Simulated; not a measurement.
# Li2O (Fm-3m), small polaron or free hole, part 2 of 3

Aim: find out whether an added hole stays on a pair of O atoms pulled together in Li2O (Fm-3m) by distorting the lattice there, how its energy compares with the band edge, and how the answer depends on the level of theory. The model is a cell of 81 host atoms.

Plane-wave PAW DFT, PBEsol+U; relaxation of all atoms of a supercell at fixed charge in a uniform background; PAW set soft_1.

So far: Starting point; Relaxation with the hole, PBEsol+U (5 eV).

## 2. Relaxation with the hole, PBEsol+U (5 eV) (continued)

The steps of the relaxation (22 of 23):

```
step  energy less that of the first step (eV)  largest force component (eV/Å)
   1                                   0.0000                          5.0975
   2                                  -1.9173                          2.9055
   3                                  -2.9987                          0.9408
   4                                  -3.2662                          0.4763
   5                                  -3.3694                          0.3583
   6                                  -3.0171                          0.9929
   7                                  -3.5246                          0.3178
   8                                  -3.5388                          0.3339
   9                                  -3.3630                          0.5498
  10                                  -3.6043                          0.0932
  11                                  -3.5702                          0.2420
  13                                  -3.6081                          0.0114
  14                                  -3.6084                          0.0097
  15                                  -3.6088                          0.0199
  16                                  -3.6073                          0.0453
  17                                  -3.6099                          0.0304
  18                                  -3.6113                          0.0347
  19                                  -3.5834                          0.1942
  20                                  -3.6136                          0.0358
  21                                  -3.6158                          0.0308
  22                                  -3.6170                          0.0137
  23                                  -3.6170                          0.0136
```

Relaxation steps 6, 9, 11, 16, 19 were tried and not accepted.

The atoms that moved most (Å, from the sites as typed, ahead of the random displacement, the mean shift of all atoms taken out):

```
atom      dx      dy      dz  length
 O72  -0.001   0.403   0.403   0.570
 O45   0.006  -0.393  -0.393   0.556
Li58  -0.157   0.156   0.156   0.271
Li44   0.157  -0.156  -0.156   0.271
Li31  -0.086  -0.068  -0.068   0.129
Li71   0.086   0.068   0.068   0.129
Li68  -0.065  -0.078   0.063   0.120
Li62  -0.065   0.063  -0.078   0.120
```

The moves above count from the input, in which the atoms at the trial site were already displaced.

The atoms nearest to the centre after the run:

```
atom  distance (Å)
Li31         1.232
Li44         1.323
 O45         1.606
 O72         1.618
Li35         2.583
Li41         2.584
 Li7         2.610
Li13         2.610
Li62         2.644
Li68         2.645
Li34         2.659
Li40         2.659
```

Largest moments: 0.77 μB on O72, 0.02 μB on O18 and 0.02 μB on O45. The sizes of the moments in the atoms' spheres add to about 0.9 μB, shared by 1.3 atoms in effect, 89 % of it within 3.2 Å of the largest: the carrier is localised at or next to the trial site.

## 3. The states that it is compared with

Its energy has a meaning only beside the cell without the carrier and the carrier left in the undistorted cell, under the same functional.

Times on 4 threads of Arm Neoverse V2, shared host:

```
charge        start          kind  largest moment on one atom (μB)   time
     0  ideal sites    relaxation                                -  4.5 s
    +1  ideal sites  single point                             0.04   17 s
```

Distances from O72, which holds the largest moment, without and with the hole:

```
atom  without (Å)  with (Å)  change (Å)
Li31         1.98      2.11        0.13
Li68         1.98      2.10        0.12
Li44         1.98      2.25        0.27
Li62         1.98      2.10        0.12
Li71         1.98      2.11        0.13
Li40         1.98      2.10        0.12
Li58         1.98      2.25        0.27
Li34         1.98      2.10        0.12
```

Among the unlike neighbours of O72, the distance changes most, or as much as any, to Li44, from 1.98 to 2.25 Å.

## 4. States in the gap, PBEsol+U (5 eV)

A single point on the relaxed atoms asks for the levels and how far each is spread. It samples one point at (¼, ¼, ¼), where the relaxation took the zone centre alone.

File qp1_M1_trap.U5/input.yaml:

```yaml
crystal:
  checkpoint: "../qp1_M1_trap.U5relax.run"
  host: checkpoint
total_charge: 1
basis:
  ecutwfc: 420
  xc_grid: 2
hamiltonian:
  xc: pbesol
  hubbard:
    sites: [{ species: O, l: p, u_eff: 5.0 }]
    projectors: ortho-atomic
  pseudopotentials: { kind: paw, paw: { folder: soft_1 }, xc_functional: pbe }
kpoints:
  mp_grid: { grid: [1, 1, 1], shift: [0.25, 0.25, 0.25] }
magnetization:
  spin_polarized: true
  initial_magnetization: 1
  spin_locking: { lock_magnetization: hard }
scf:
  occupations: { method: fixed }
  max_iter: 100
output:
  forces: true
  charged_corrections:
    epsilon: 2.94
    static_epsilon: 7.44
    defect_position: [0.5, 0.333333, 0.666667]
  eigenvalues: true
  eigenstates: { localisation: true }
  populations: true
  efg: {}
  write_density: true
  write_potential: true
  volumetric_format: npy
checkpoint:
  read: "../qp1_M1_trap.U5relax.run"
  write: "../qp1_M1_trap.U5.run"
  compress: false
  write_wavefunctions: true
  write_every: 100000
```

Run with:

```bash
$ dft run input.yaml --threads 4 --pin off --max-ram 9420MiB --backend cpu --events-out ev --progress --plain --runs-dir out
```

Numbers of over 12 decimals in the logs are rounded to 6 here.

Output:

```text
[...]
crystal.checkpoint: the structure is that of <dir>, a `relax` run, at its step 23: its result, under pbesol at a charge of 1 e; 81 atoms read, 2 with a starting moment; crystal.structure_sha256 for this input is
[...]
Crystal: 81 atoms, lattice volume = 647.690 Å³
Basis set: ecut = 420 eV, 12627 PW (Γ), exchange–correlation on 144×144×144 points (8 copies of the dense FFT grid, shifted against one another)
Bands: 243, of which v1, the nominal top of the filled ones, is band 162 counted from 1 (161 counted from 0)
Symmetry: 1 space group operations
[...]
k-points: 1
[...]
Starting moments: Σ|m| = 1 μB on 2 of 81 sites; this step starts from the density that it was given
[...]
SCF iter  13: F=-26158.431968 eV  HF=-26158.431968 eV  |F-HF|=4.87e-10  |Δ(HF+E_count)|=   6.11e-8  Δρ=7.75e-7 (↑5.43e-7 ↓7.75e-7)  dr2=7.78e-9  dr2_m=1.07e-9  M=1.000 μB ∫|m|=1.093 μB  ethr=2.97e-11  ⟨swp⟩=4.5  Hψ=1999  notcnv=0
SCF 1 converged in 13 iterations: F = -26158.431968 eV  dr2 = 7.78e-9
[...]
SCF converged after 13 iterations
Stability checked in part: among states of this total moment the steps that led to this state did not find it unstable. No probe was made; neither looks for a lower state of another moment (fixed_total_moment; see scf.lower_state_search)
Magnetization: 1.0000 μB (162.0000 up, 161.0000 down)
Absolute magnetization: 1.0920 μB (∫|ρ↑−ρ↓|, with the PAW one-centre terms)
[...]
atom  45  O  V_zz =    +0.436686   η = 0.0711   by run symmetry: allowed
[...]
atom  62  Li V_zz =    +0.281210   η = 0.0923   by run symmetry: allowed
[...]
atom  68  Li V_zz =    +0.281370   η = 0.0922   by run symmetry: allowed
[...]
atom  72  O  V_zz =   +28.310337   η = 0.0028   by run symmetry: allowed
[...]
--- Charged-cell corrections in eV (Makov–Payne, q = +1.000 e, ε = 2.940 of the electrons, 7.440 with the ions) ---
[...]
E_corr1          = +0.817507  (monopole, q²α_M/2εL)
  F Makov-Payne    = n/a  (the rows are of the electrons' constant alone; dft place-levels tells what screens the charge)
[...]
--- Band table (eV) ---
[...]
Occupation matrices written to <dir>
--- Löwdin populations: 81 sites ---
  site symbol       q [e]    m [muB]
     0     Li      2.2573    -0.0005
     1     Li      2.2561    -0.0000
[...]
6     Li      2.2560    -0.0002
[...]
12     Li      2.2560    -0.0002
[...]
30     Li      2.2493    -0.0025
[...]
34     Li      2.2563    -0.0001
[...]
40     Li      2.2563    -0.0001
[...]
43     Li      2.2479    -0.0019
    44      O      7.3226     0.0137
  [... 16 atoms left out ...]
    61     Li      2.2493    -0.0027
  [... 5 atoms left out ...]
    67     Li      2.2493    -0.0027
  [... 3 atoms left out ...]
    71      O      6.7107     0.9349
  [... 9 atoms left out ...]
  spilling = 0.012256 (of n_electrons = 323.000000)
[key lines of the parts left out:]
Free energy (F): -26158.431968 eV
Fermi energy:    1.417814 (↑ 1.414795, ↓ 1.417814) eV
```

Run time: 40 s. Hardware: 4 threads of Arm Neoverse V2, shared host; peak memory 1.9 GiB; 2.6 min of CPU time.

The column dr2 measures how far the density is from self-consistency, as an energy; F and HF (Harris–Foulkes) agree once it is small.

States next to the filling edge at the first k-point, on the run's own zero (eigenstates.tsv). The participation number counts the atoms that a state is spread over, of 81; bands count from 0.

```
spin  band  energy (eV)  occupation  participation  largest share on  share
down   155        1.141        1.00           27.2               O81   0.05
down   156        1.205        1.00           33.9               O33   0.04
down   157        1.212        1.00           32.7               O33   0.05
down   158        1.268        1.00           29.4               O33   0.06
down   159        1.412        1.00           28.8               O60   0.05
down   160        1.418        1.00           30.5               O42   0.04
down   161        3.228        0.00            1.8               O72   0.74
down   162        8.422        0.00           50.2               O72   0.06
down   163        8.622        0.00           74.7              Li44   0.02
down   164        8.633        0.00           74.8              Li11   0.02
down   165        8.669        0.00           73.0              Li70   0.02
  up   156        1.137        1.00           27.2                O3   0.05
  up   157        1.200        1.00           33.8               O36   0.04
  up   158        1.203        1.00           33.0               O33   0.05
  up   159        1.265        1.00           28.7               O33   0.06
  up   160        1.413        1.00           30.0               O36   0.05
  up   161        1.415        1.00           29.3               O60   0.05
  up   162        8.343        0.00           43.0               O72   0.07
  up   163        8.617        0.00           74.6              Li44   0.02
  up   164        8.633        0.00           74.9              Li11   0.02
  up   165        8.664        0.00           72.2              Li70   0.02
  up   166        8.969        0.00           71.4              Li71   0.02
```

Under PBEsol+U (5 eV) at one point at (¼, ¼, ¼), the highest filled state is spin down, spread over 31 of 81 atoms, and the lowest empty one, 1.81 eV above it, is spin down, spread over 2 of 81 atoms.

Valence electrons by atom (Löwdin), nearest atoms first, with the excess over far atoms of the same element, which can also hold differences between inequivalent host sites (the log counts sites from 0):

```
atom  distance from the centre (Å)  electrons  excess
Li31                          1.23      2.249  -0.007
Li44                          1.32      2.248  -0.008
 O45                          1.61      7.323  -0.007
 O72                          1.62      6.711  -0.619
Li35                          2.58      2.256   0.000
Li41                          2.58      2.256   0.000
 Li7                          2.61      2.256   0.000
Li13                          2.61      2.256   0.000
```

The largest moments in the atoms' spheres: O72 0.77, O15 0.02, O9 0.02, O39 0.02, O54 0.02, O18 0.01 μB.

Isotropic hyperfine couplings from the contact spin densities (Fermi contact term with core polarisation, no dipolar part), the largest:

```
atom  isotope  distance from the centre (Å)  contact spin density (e/Å³)  A (MHz)
 O72      17O                          1.62                        0.176    -15.9
Li58      7Li                          3.69                      -0.0117     -3.0
Li44      7Li                          1.32                      -0.0117     -3.0
Li62      7Li                          2.64                     -0.00780     -2.0
Li68      7Li                          2.65                     -0.00780     -2.0
Li40      7Li                          2.66                     -0.00778     -2.0
Li34      7Li                          2.66                     -0.00778     -2.0
Li71      7Li                          3.55                     -0.00674     -1.7
Li31      7Li                          1.23                     -0.00669     -1.7
 O15      17O                          4.27                       0.0128     -1.1
```

Spin density in the ac plane at fractional y = 0.333, through the centre, with atoms of O within 0.45 Å of it.

Ten even steps from '0' (0.0 e/Å³) to '9' (1.3 e/Å³), each cell a mean:
```
000000000000000000000000000
000000000000000000000000000
000000000000000000000000000
000000000000000000000000000
000000000000000000000000000
000000000000000010000000000
000000000000000143000000000
000000000000000059751000000
000000000000000012583000000
000000000000000000022000000
000000000000000000000000000
000000000000000000000000000
000000000000000000000000000
000000000000000000000000000
000000000000000000000000000
000000000000000000000000000
000000000000000000000000000
000000000000000000000000000
000000000000000000000000000
000000000000000000000000000
000000000000000000000000000
000000000000000000000000000
000000000000000000000000000
000000000000000000000000000
```
Columns run along a (9.7 Å), rows up along c (9.7 Å). Atoms in or near the plane, at fractional coordinates: O at (0.00, 0.00), O at (0.00, 0.34), O at (0.00, 0.67), O at (0.33, 0.00), O at (0.33, 0.33), O at (0.33, 0.67), O at (0.67, 0.00), O at (0.67, 0.33), O at (0.67, 0.67).

Valence density in the ac plane at fractional y = 0.333, through the centre, with atoms of O within 0.45 Å of it. It is the smooth field of the valence electrons, not physical close to the nuclei.

Values in e/Å³, 13 rows by 16 columns, each cell a mean:
```
3.7 1.2 0.2 0.1 0.8 3.5 2.2 0.3 0.1 0.4 2.5 3.2 0.6 0.1 0.2 1.4
0.3 0.3 0.1 0.1 0.1 0.3 0.4 0.2 0.1 0.1 0.2 0.4 0.2 0.1 0.1 0.1
0.1 0.1 0.1 0.2 0.3 0.2 0.1 0.1 0.1 0.2 0.2 0.1 0.1 0.1 0.2 0.3
2.0 0.3 0.1 0.3 2.0 3.1 0.7 0.1 0.1 1.0 3.2 1.2 0.1 0.1 0.6 3.0
5.3 1.2 0.1 0.2 1.4 5.3 2.5 0.3 0.1 0.6 4.4 3.7 0.4 0.1 0.3 2.9
0.8 0.6 0.2 0.1 0.2 0.6 0.7 0.3 0.1 0.1 0.4 0.8 0.3 0.1 0.1 0.3
0.1 0.1 0.1 0.1 0.2 0.1 0.1 0.1 0.1 0.2 0.1 0.1 0.1 0.1 0.1 0.2
0.9 0.2 0.1 0.3 1.3 1.3 0.3 0.1 0.2 0.9 1.6 0.5 0.1 0.1 0.5 1.7
5.5 0.9 0.1 0.2 2.3 6.2 2.1 0.2 0.1 1.1 5.5 3.8 0.5 0.1 0.5 4.0
1.8 0.9 0.2 0.1 0.3 1.6 1.4 0.3 0.1 0.2 1.0 1.8 0.5 0.1 0.1 0.6
0.1 0.2 0.1 0.1 0.1 0.1 0.2 0.1 0.1 0.1 0.1 0.2 0.2 0.1 0.1 0.1
0.3 0.2 0.1 0.2 0.6 0.5 0.2 0.1 0.2 0.5 0.6 0.2 0.2 0.1 0.4 0.7
4.0 0.6 0.1 0.3 2.4 5.0 1.3 0.2 0.2 1.3 5.0 2.5 0.3 0.1 0.6 4.0
```
Columns run along a (9.7 Å), rows up along c (9.7 Å). Atoms in or near the plane, at fractional coordinates: O at (0.00, 0.00), O at (0.00, 0.34), O at (0.00, 0.67), O at (0.33, 0.00), O at (0.33, 0.33), O at (0.33, 0.67), O at (0.67, 0.00), O at (0.67, 0.33), O at (0.67, 0.67).

Electrostatic potential energy in the ac plane at fractional y = 0.333, through the centre, with atoms of O within 0.45 Å of it. With pseudopotentials it is smooth inside the atoms' cores, unlike the true potential.

Ten even steps from '_' (-35 eV) to '@' (7 eV), each cell a mean:
```
__..##@@@@@@@@%%--__..##@@@@@@@@%%::__..##@@@@@@@@%%--
**++%%@@@@%%%%@@@@**==%%@@@@%%%%@@@@**++%%@@@@%%%%@@@@
@@@@@@@@@@%%##%%@@@@@@@@@@@@%%##%%@@@@@@@@@@@@%%##%%@@
@@@@@@@@@@@@%%%%@@@@@@@@@@@@@@%%%%@@@@@@@@@@@@@@%%%%@@
@@%%##%%@@@@@@@@@@@@%%%%%%@@@@@@@@@@@@@@%%%%@@@@@@@@@@
@@@@%%##%%@@@@@@%%@@@@%%%%@@@@@@%%%%@@@@%%%%%%@@@@@@%%
==%%@@%%%%@@@@==::--%%@@@@@@@@%%--..--##@@@@@@@@@@==::
__--@@@@@@@@@@++____::@@@@@@@@@@--____::%%@@@@@@@@==__
__..##@@@@@@@@%%--__..##@@@@@@@@%%::____++@@@@@@@@%%::
++++%%@@@@%%%%@@@@**++%%@@@@%%%%@@%%++==##@@@@@@@@@@%%
@@@@@@@@@@%%##%%@@@@@@@@@@@@%%##%%@@@@@@@@@@@@%%%%%%@@
@@@@@@@@@@@@%%%%@@@@@@@@@@@@@@%%%%@@@@@@@@@@@@@@@@%%@@
@@@@%%%%@@@@@@@@@@@@@@%%%%@@@@@@@@@@@@@@%%%%@@@@@@@@@@
@@@@%%%%%%@@@@@@%%@@@@%%##%%@@@@%%%%@@@@%%##%%@@@@%%%%
--%%@@@@@@@@@@==::==%%@@%%@@@@@@==::==%%@@%%%%@@@@==..
__--%%@@@@@@@@==____--@@@@@@@@@@==____--%%@@@@@@@@==__
__..##@@@@@@@@%%--__..##@@@@@@@@%%--__..##@@@@@@@@%%--
**++%%@@@@%%%%@@@@**++%%@@@@%%%%@@@@**++%%@@@@%%%%@@@@
@@@@@@@@@@%%##%%@@@@@@@@@@@@%%##%%@@@@@@@@@@@@%%##%%@@
@@@@@@@@@@@@%%%%@@@@@@@@@@@@@@%%%%@@@@@@@@@@@@@@%%%%@@
@@%%##%%@@@@@@@@@@@@@@%%%%@@@@@@@@@@@@%%##%%@@@@@@@@@@
@@@@%%##%%@@@@@@@@@@@@%%##%%@@@@@@%%@@@@%%##%%@@@@@@%%
==%%@@%%%%@@@@==::==%%@@@@@@@@@@==::==%%@@%%%%@@@@==..
__--%%@@@@@@@@==____::@@@@@@@@@@==____--@@@@@@@@@@==__
```
Columns run along a (9.7 Å; values clipped at the 3rd and 97th percentile), rows up along c (9.7 Å). Atoms in or near the plane, at fractional coordinates: O at (0.00, 0.00), O at (0.00, 0.34), O at (0.00, 0.67), O at (0.33, 0.00), O at (0.33, 0.33), O at (0.33, 0.67), O at (0.67, 0.00), O at (0.67, 0.33), O at (0.67, 0.67).

Uncorrected and at zero smearing, the relaxed cell lies 0.39 eV below the carrier in the undistorted cell.

## 5. Placing the level against the band edges

A charged cell interacts with its images and has another zero of potential than the host, so place-levels corrects and aligns it with a run of the defect-free crystal.

File levels.U5.yaml:

```yaml
host:
  run: host.U5.run
states: [qp1_M1_trap.U5.run, q0_ideal.U5.run, q0_M2_trap.U5.run]
geometry_from:
  qp1_M1_trap.U5.run: qp1_M1_trap.U5relax.run
  q0_ideal.U5.run: q0_ideal.U5relax.run
  q0_M2_trap.U5.run: q0_M2_trap.U5relax.run
chemical_potentials: {}
```

Run with:

```bash
$ dft place-levels levels.U5.yaml -- --threads 4 --pin off --max-ram 9420MiB
```

Output:

```text
(+1/0) 0.066 eV above the valence edge, 6.424 eV under the conduction edge
formation energy of charge +1: -0.066 eV with the Fermi level at the valence edge
formation energy of charge 0: -0.000 eV with the Fermi level at the valence edge
  edges by pbesol, gap 6.491 eV; the host is sampled to repeats of 9.71 Å
  the defect's cells are sampled to repeats of 9.71 Å, like sampling
  charge +1: -26158.1180 eV with its correction of +0.314 eV, at epsilon 7.44, aligned at sites: -0.0091 eV, mean over 19 atomic sites at or beyond 4.86 Å from the defect at [0.5000, 0.3333, 0.6667], with +0.004372 for the charge's moments and without [...]
  charge +1: by its spins about the atoms it stands at 0.667 0.333 0.667, with an rms radius of about 1.7 Å (1.2 0.9 0.9 Å across the planes of the cell's vectors)
  charge 0: +0.000 eV for its dipole among its images, +0.000 omitted
  charge 0: states[2] (q0_M2_trap.U5.run) stands 6.111 eV higher, with a moment of 2.00 μB against 0.00
  of states[2] (q0_M2_trap.U5.run): the far atoms show a dipole or second moment of the defect's charge, for which the correction takes or leaves out 0.426 eV: further moments aren't read, and the relaxed atoms' own pattern can pass for one, so compare a [...]
```

Wall time 0.17 s (4 threads).

Counted from the neutral cell, this state lies 0.07 eV below a free hole at the valence top.

[end of part 2 of 3]

[Logs are printed without paths, hosts, clocks, repeated set-up lines and the standing remarks that a program may print on its own settings, such as how far it seeks lower states.]

[Hosts, paths, dates, database ids (printed as entryN), source tags and the programs' standing remarks are cut or masked in the printed files.]

[For some hosts the program warned that the k-mesh of the response run may be too coarse for force constants and the static dielectric constant; such warnings are not shown here.]
